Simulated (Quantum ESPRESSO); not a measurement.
# Monolayer T-MgBr2: surface electronic structure, part 2 of 7

Wanted: the bands by layer, the work function or ionisation potential, and valence spectra of monolayer T-MgBr2.

Quantum ESPRESSO 7.5; DFT, PBEsol, plane waves, ultrasoft GBRV pseudopotentials, scalar-relativistic.

So far, gap on the k-mesh (eV): step 2 (the crystal that the slab is cut from) 4.12.

### 3. Relaxation

System of this step: MgBr2. The cell holds 3 atoms: 2 Br and 1 Mg. Its edges and angles: a = 3.810 Å, b = 3.810 Å, c = 18.130 Å, α = 90.0°, β = 90.0°, γ = 120.0°. It derives from MgBr2. How the cell was made: sheets cut from a layered crystal; 1 sheet. Regions: L1, 1 atom (1 Br); L2, 1 atom (1 Mg); L3, 1 atom (1 Br). Vacuum lies along c.

The cut or typed positions aren't at rest, and spectra shift with geometry, so the relaxation comes first. A dispersion term is on.

File relax.in:

```
&control
  calculation = 'vc-relax'
  prefix = 'pes'
  outdir = './tmp'
  pseudo_dir = './pp'
  tprnfor = .true.
  nstep = 45
  forc_conv_thr = 0.00117
/
&system
  ibrav = 0
  nat = 3
  ntyp = 2
  ecutwfc = 40.0
  ecutrho = 200.0
  occupations = 'smearing'
  nbnd = 20
  smearing = 'fd'
  degauss = 0.00147
  vdw_corr = 'dft-d3'
  dftd3_version = 4
/
&electrons
  conv_thr = 3e-09
  mixing_beta = 0.3
  electron_maxstep = 120
  mixing_mode = 'local-TF'
/
&ions
/
&cell
  cell_dofree = '2Dxy'
/
ATOMIC_SPECIES
Br 79.9040 br_pbesol_v1.4.uspp.F.UPF
Mg 24.3050 mg_pbesol_v1.4.uspp.F.UPF
CELL_PARAMETERS angstrom
 3.810000000 0.000000000 0.000000000
 -1.905000000 3.299556788 0.000000000
 0.000000000 0.000000000 18.130000000
ATOMIC_POSITIONS crystal
Br 0.333333333 0.666666667 0.586321015
Mg 0.000000000 0.000000000 0.500000000
Br 0.666666667 0.333333333 0.413678985
K_POINTS automatic
6 6 1 0 0 0
```

The run is started by

```
$ OMP_NUM_THREADS=1 mpirun -n 8 pw.x -nk 4 -in relax.in > relax.out
```

The program printed:

```text
[banner, memory and clock lines left out]
Program PWSCF v.7.5 starts

          URL

     Message from routine setup:
     using ibrav=0 with symmetry is DISCOURAGED, use correct ibrav instead

     bravais-lattice index     =            0
     lattice parameter (alat)  =       7.1999  a.u.
     unit-cell volume          =    1538.0661 (a.u.)^3
     number of atoms/cell      =            3
     number of atomic types    =            2
     number of electrons       =        24.00
     number of Kohn-Sham states=           20
     kinetic-energy cutoff     =      40.0000  Ry
     charge density cutoff     =     200.0000  Ry
     scf convergence threshold =      3.0E-09
     mixing beta               =       0.3000
     number of iterations used =            8  local-TF  mixing
     energy convergence thresh.=      1.0E-04
     force convergence thresh. =      1.2E-03
     press convergence thresh. =      5.0E-01
     Exchange-correlation= SLA  PW   PSX  PSC
                           (   1   4  10   8   0   0   0)
     nstep                     =           45

     celldm(1)=   7.199857  celldm(2)=   0.000000  celldm(3)=   0.000000
     celldm(4)=   0.000000  celldm(5)=   0.000000  celldm(6)=   0.000000

     crystal axes: (cart. coord. in units of alat)
               a(1) = (   1.000000   0.000000   0.000000 )
               a(2) = (  -0.500000   0.866025   0.000000 )
               a(3) = (   0.000000   0.000000   4.758530 )

     reciprocal axes: (cart. coord. in units 2 pi/alat)
               b(1) = (  1.000000  0.577350 -0.000000 )
               b(2) = (  0.000000  1.154701  0.000000 )
               b(3) = (  0.000000 -0.000000  0.210149 )

     PseudoPot. # 1 for Br read from file:
     ./pp/br_pbesol_v1.4.uspp.F.UPF
     Pseudo is Ultrasoft + core correction, Zval =  7.0
     Generated by new atomic code, or converted to UPF format
     Using radial grid of  879 points,  6 beta functions with:
                l(1) =   0
                l(2) =   0
                l(3) =   1
                l(4) =   1
                l(5) =   2
                l(6) =   2
     Q(r) pseudized with  8 coefficients,  rinner =    1.200   1.200   1.200
                                                       1.200   1.200

     PseudoPot. # 2 for Mg read from file:
     ./pp/mg_pbesol_v1.4.uspp.F.UPF
     Pseudo is Ultrasoft, Zval = 10.0
     Generated by new atomic code, or converted to UPF format
     Using radial grid of  821 points,  7 beta functions with:
                l(1) =   0
                l(2) =   0
                l(3) =   0
                l(4) =   1
                l(5) =   1
                l(6) =   2
                l(7) =   2
     Q(r) pseudized with  8 coefficients,  rinner =    1.200   1.200   1.200
                                                       1.200   1.200

     atomic species   valence    mass     pseudopotential
     Br                7.00    79.90400     Br( 1.00)
     Mg               10.00    24.30500     Mg( 1.00)

     12 Sym. Ops., with inversion, found

   Cartesian axes

     site n.     atom                  positions (alat units)
         1        Br     tau(   1) = (  -0.0000000   0.5773503   2.7900262  )
         2        Mg     tau(   2) = (   0.0000000   0.0000000   2.3792651  )
         3        Br     tau(   3) = (   0.5000000   0.2886751   1.9685039  )

     DFT-D3 Dispersion Correction (3-body terms):
       Reference C6 values for interpolation:

         atom   Coordination number   C6
         Mg         0.000          1366.75
         Mg         0.963           902.54
         Mg         1.950           351.12
         Br         0.000           334.26
         Br         0.997           338.48

       Values used:

         atom   Coordination number  R0_AB[au]  C6      C8
         Br         3.206            3.181    338.47  21401.43
         Mg         6.446            3.292    351.12  31436.69
         Br         3.206            3.181    338.47  21401.43

         Molecular C6 ( Ry / a.u.^6 ) =      3020.53

     number of k points=     7  Fermi-Dirac smearing, width (Ry)=  0.0015
                       cart. coord. in units 2pi/alat
        k(    1) = (   0.0000000   0.0000000   0.0000000), wk =   0.0555556
        k(    2) = (   0.0000000   0.1924501   0.0000000), wk =   0.3333333
        k(    3) = (   0.0000000   0.3849002   0.0000000), wk =   0.3333333
        k(    4) = (   0.0000000  -0.5773503   0.0000000), wk =   0.1666667
        k(    5) = (   0.1666667   0.2886751   0.0000000), wk =   0.3333333
        k(    6) = (   0.1666667   0.4811252   0.0000000), wk =   0.6666667
        k(    7) = (   0.3333333   0.5773503   0.0000000), wk =   0.1111111

     Dense  grid:    73403 G-vectors     FFT dimensions: (  36,  36, 160)

     Smooth grid:    52667 G-vectors     FFT dimensions: (  30,  30, 144)

     Initial potential from superposition of free atoms

     starting charge      23.6997, renormalised to      24.0000

     negative rho (up, down):  4.376E-04 0.000E+00
     Starting wfcs are   13 randomized atomic wfcs +    7 random wfcs

     per-process dynamical memory:    43.9 Mb

     Self-consistent Calculation

     iteration #  1     ecut=    40.00 Ry     beta= 0.30
     Davidson diagonalization with overlap
     ethr =  1.00E-02,  avg # of iterations =  9.4

     Threshold (ethr) on eigenvalues was too large:
     Diagonalizing with lowered threshold

     Davidson diagonalization with overlap
     ethr =  3.15E-04,  avg # of iterations =  9.9

     negative rho (up, down):  3.332E-04 0.000E+00

     total energy              =    -206.52716888 Ry
     estimated scf accuracy    <       0.07402950 Ry

     iteration #  2     ecut=    40.00 Ry     beta= 0.30
     Davidson diagonalization with overlap
     ethr =  3.08E-04,  avg # of iterations =  1.3

     negative rho (up, down):  2.218E-04 0.000E+00

     total energy              =    -206.49605914 Ry
     estimated scf accuracy    <       0.05051715 Ry

     iteration #  3     ecut=    40.00 Ry     beta= 0.30
     Davidson diagonalization with overlap
     ethr =  2.10E-04,  avg # of iterations =  2.0

     negative rho (up, down):  1.704E-05 0.000E+00

     total energy              =    -206.50256422 Ry
     estimated scf accuracy    <       0.00363807 Ry

     iteration #  4     ecut=    40.00 Ry     beta= 0.30
     Davidson diagonalization with overlap
     ethr =  1.52E-05,  avg # of iterations = 12.4

     negative rho (up, down):  8.469E-06 0.000E+00

     total energy              =    -206.50330631 Ry
     estimated scf accuracy    <       0.00089002 Ry

[...]
l(6) =   2
                l(7) =   2
     Q(r) pseudized with  8 coefficients,  rinner =    1.200   1.200   1.200
                                                       1.200   1.200

     atomic species   valence    mass     pseudopotential
     Br                7.00    79.90400     Br( 1.00)
     Mg               10.00    24.30500     Mg( 1.00)

     12 Sym. Ops., with inversion, found

   Cartesian axes

     site n.     atom                  positions (alat units)
         1        Br     tau(   1) = (  -0.0000000   0.5729820   2.7753568  )
         2        Mg     tau(   2) = (  -0.0000000   0.0000000   2.3792651  )
         3        Br     tau(   3) = (   0.4962170   0.2864910   1.9831734  )

     DFT-D3 Dispersion Correction (3-body terms):
       Reference C6 values for interpolation:

         atom   Coordination number   C6
         Mg         0.000          1366.75
         Mg         0.963           902.54
         Mg         1.950           351.12
         Br         0.000           334.26
         Br         0.997           338.48

       Values used:

         atom   Coordination number  R0_AB[au]  C6      C8
         Br         3.316            3.181    338.47  21401.43
         Mg         6.606            3.292    351.12  31436.69
         Br         3.316            3.181    338.47  21401.43

         Molecular C6 ( Ry / a.u.^6 ) =      3020.53

     number of k points=     7  Fermi-Dirac smearing, width (Ry)=  0.0015
                       cart. coord. in units 2pi/alat
        k(    1) = (   0.0000000   0.0000000   0.0000000), wk =   0.0555556
        k(    2) = (  -0.0000000   0.1939173   0.0000000), wk =   0.3333333
        k(    3) = (  -0.0000000   0.3878345   0.0000000), wk =   0.3333333
        k(    4) = (   0.0000000  -0.5817518   0.0000000), wk =   0.1666667
        k(    5) = (   0.1679373   0.2908759   0.0000000), wk =   0.3333333
        k(    6) = (   0.1679373   0.4847932   0.0000000), wk =   0.6666667
        k(    7) = (   0.3358746   0.5817518   0.0000000), wk =   0.1111111

     Dense  grid:    72245 G-vectors     FFT dimensions: (  36,  36, 160)

     Smooth grid:    51815 G-vectors     FFT dimensions: (  30,  30, 144)

     Initial potential from superposition of free atoms

     starting charge      23.6997, renormalised to      24.0000

[...]
Starting wfcs are   13 randomized atomic wfcs +    7 random wfcs

     per-process dynamical memory:    69.0 Mb

     Self-consistent Calculation

[...]
c_bands:  2 eigenvalues not converged
[...]
total energy              =    -206.50545246 Ry
[...]
iteration # 11     ecut=    40.00 Ry     beta= 0.30
     Davidson diagonalization with overlap
     ethr =  1.61E-09,  avg # of iterations =  2.0

[...]
total energy              =    -206.50545248 Ry
     estimated scf accuracy    <       0.00000003 Ry

     iteration # 12     ecut=    40.00 Ry     beta= 0.30
     Davidson diagonalization with overlap
     ethr =  1.11E-10,  avg # of iterations =  4.6

[...]
total energy              =    -206.50545258 Ry
     estimated scf accuracy    <       0.00000003 Ry

     iteration # 13     ecut=    40.00 Ry     beta= 0.30
     Davidson diagonalization with overlap
     ethr =  1.11E-10,  avg # of iterations =  1.7

     negative rho (up, down):  8.497E-05 0.000E+00

     total energy              =    -206.50545257 Ry
     estimated scf accuracy    <       0.00000002 Ry

     iteration # 14     ecut=    40.00 Ry     beta= 0.30
     Davidson diagonalization with overlap
     ethr =  8.39E-11,  avg # of iterations =  1.0

     negative rho (up, down):  8.384E-05 0.000E+00

     total energy              =    -206.50545257 Ry
     estimated scf accuracy    <          5.2E-09 Ry

     iteration # 15     ecut=    40.00 Ry     beta= 0.30
     Davidson diagonalization with overlap
     ethr =  2.15E-11,  avg # of iterations =  2.0

     negative rho (up, down):  8.137E-05 0.000E+00

     total energy              =    -206.50545256 Ry
     estimated scf accuracy    <          2.0E-09 Ry

     iteration # 16     ecut=    40.00 Ry     beta= 0.30
     Davidson diagonalization with overlap
     ethr =  8.28E-12,  avg # of iterations =  5.0

     negative rho (up, down):  8.072E-05 0.000E+00

     total energy              =    -206.50545256 Ry
     estimated scf accuracy    <          8.2E-11 Ry

     iteration # 17     ecut=    40.00 Ry     beta= 0.30
     Davidson diagonalization with overlap
     ethr =  3.41E-13,  avg # of iterations =  7.4

     negative rho (up, down):  8.043E-05 0.000E+00

     total energy              =    -206.50545256 Ry
     estimated scf accuracy    <          5.0E-11 Ry

     iteration # 18     ecut=    40.00 Ry     beta= 0.30
     Davidson diagonalization with overlap
     ethr =  2.10E-13,  avg # of iterations =  1.0

     negative rho (up, down):  7.983E-05 0.000E+00

     End of self-consistent calculation

          k = 0.0000 0.0000 0.0000 (  6483 PWs)   bands (ev):

[...]
4.2181   5.1756   5.1756   5.3019

          k =-0.0000 0.1939 0.0000 (  6459 PWs)   bands (ev):

[...]
4.1880   4.8737   5.2033   5.6438

          k =-0.0000 0.3878 0.0000 (  6460 PWs)   bands (ev):

[...]
4.7858   5.4152   5.6560   5.8940

          k = 0.0000-0.5818 0.0000 (  6496 PWs)   bands (ev):

   -77.6193 -44.5805 -44.5777 -44.5758 -16.9466 -16.8038  -7.3567  -6.7928
    -5.1575  -4.9813  -4.5288  -4.3080   1.6112   2.8553   3.3060   4.7096
     5.8055   6.1811   6.3309   6.6603

          k = 0.1679 0.2909 0.0000 (  6443 PWs)   bands (ev):

   -77.6194 -44.5789 -44.5775 -44.5761 -17.2385 -16.8743  -6.7385  -5.9544
    -5.4720  -4.6468  -4.5055  -4.2272   2.7312   3.5074   3.5525   4.4648
     4.5175   4.9815   5.2116   5.6545

          k = 0.1679 0.4848 0.0000 (  6481 PWs)   bands (ev):

   -77.6193 -44.5800 -44.5781 -44.5759 -16.9609 -16.7919  -7.0910  -6.5594
    -5.6306  -5.1896  -4.7002  -4.3732   2.3524   3.5933   4.0207   4.6900
     5.3852   5.6565   6.2588   6.4671

          k = 0.3359 0.5818 0.0000 (  6525 PWs)   bands (ev):

   -77.6193 -44.5794 -44.5794 -44.5758 -16.8142 -16.8142  -6.8661  -6.3469
    -6.3469  -5.7222  -4.5792  -4.5792   2.5865   4.1895   4.1895   5.7787
     6.2107   6.2107   6.3316   6.6347

     the Fermi energy is    -1.0784 ev

!    total energy              =    -206.50545256 Ry
     estimated scf accuracy    <          3.3E-11 Ry
     smearing contrib. (-TS)   =       0.00000000 Ry
     internal energy E=F+TS    =    -206.50545256 Ry

     The total energy is F=E-TS. E is the sum of the following terms:
     one-electron contribution =    -646.12799798 Ry
     hartree contribution      =     321.27372747 Ry
     xc contribution           =     -56.08290476 Ry
     ewald contribution        =     174.46492086 Ry
     DFT-D3 Dispersion         =      -0.03319816 Ry

     convergence has been achieved in  18 iterations

     negative rho (up, down):  7.983E-05 0.000E+00

     Forces acting on atoms (cartesian axes, Ry/au):

     atom    1 type  1   force =     0.00000000    0.00000000    0.00038559
     atom    2 type  2   force =     0.00000000    0.00000000    0.00000000
     atom    3 type  1   force =    -0.00000000    0.00000000   -0.00038559

     Total force =     0.000545     Total SCF correction =     0.000011

     Computing stress (Cartesian axis) and pressure

     negative rho (up, down):  7.983E-05 0.000E+00
          total   stress  (Ry/bohr**3)                   (kbar)     P=       -0.19
  -0.00000239  -0.00000000   0.00000000           -0.35       -0.00        0.00
  -0.00000000  -0.00000239   0.00000000           -0.00       -0.35        0.00
   0.00000000   0.00000000   0.00000098            0.00        0.00        0.14

     XML data file, charge density, pseudopotentials, collected wavefunctions

                                        0.00s GPU  (     946 calls)
```

Elapsed: 49 s, on 8 MPI ranks of Arm Neoverse V2, shared host.

Relaxation path:

| step | energy less that of the first step (eV) | largest force (eV/Å) | volume (Å³) |
| --- | --- | --- | --- |
| 1 | 0.0000 | 0.3724 | 227.92 |
| 2 | -0.0069 | 0.3239 | 227.47 |
| 3 | -0.0133 | 0.2689 | 226.97 |
| 4 | -0.0209 | 0.1840 | 226.21 |
| 5 | -0.0270 | 0.0504 | 225.03 |
| 6 | -0.0276 | 0.0100 | 224.48 |
| 7 | -0.0275 | 0.0099 | 224.48 |

| cell as run | before | after | change |
| --- | --- | --- | --- |
| a (Å) | 3.810 | 3.781 | -0.8 % |
| b (Å) | 3.810 | 3.781 | -0.8 % |

The atoms that moved most (Å, along periodic axes as changes of fractional coordinates times the final cell, across vacuum about the mean position):

| atom | dx | dy | dz | length |
| --- | --- | --- | --- | --- |
| Br1 | 0.000 | 0.000 | -0.056 | 0.056 |
| Br3 | 0.000 | 0.000 | 0.056 | 0.056 |

The relaxed structure:

```xyz
3
Lattice="3.7812 0.0000 0.0000 -1.8906 3.2746 0.0000 0.0000 0.0000 18.1300" Properties=species:S:1:pos:R:3
Br    0.0000    2.1831   10.5741
Mg    0.0000    0.0000    9.0650
Br    1.8906    1.0915    7.5559
```

This step gave:

```yaml
free_energy: -2809.6498 eV
fermi_energy: -1.078 eV
pressure: -0.019 GPa
gap_on_the_k_mesh: 4.870 eV
```

The relaxation ends with a largest force of 0.0099 eV/Å.

[end of part 2 of 7]

[Logs are printed without paths, hosts, clocks, repeated set-up lines and the standing remarks that a program may print on its own settings, such as how far it seeks lower states.]

[Hosts, paths, dates, database ids (printed as entryN), source tags and the programs' standing remarks are cut or masked in the printed files.]

[Maps of the electrostatic potential energy from the unnamed code leave out the sawtooth potential of an applied field or a dipole correction, so their vacuum need not be flat; work functions include it.]
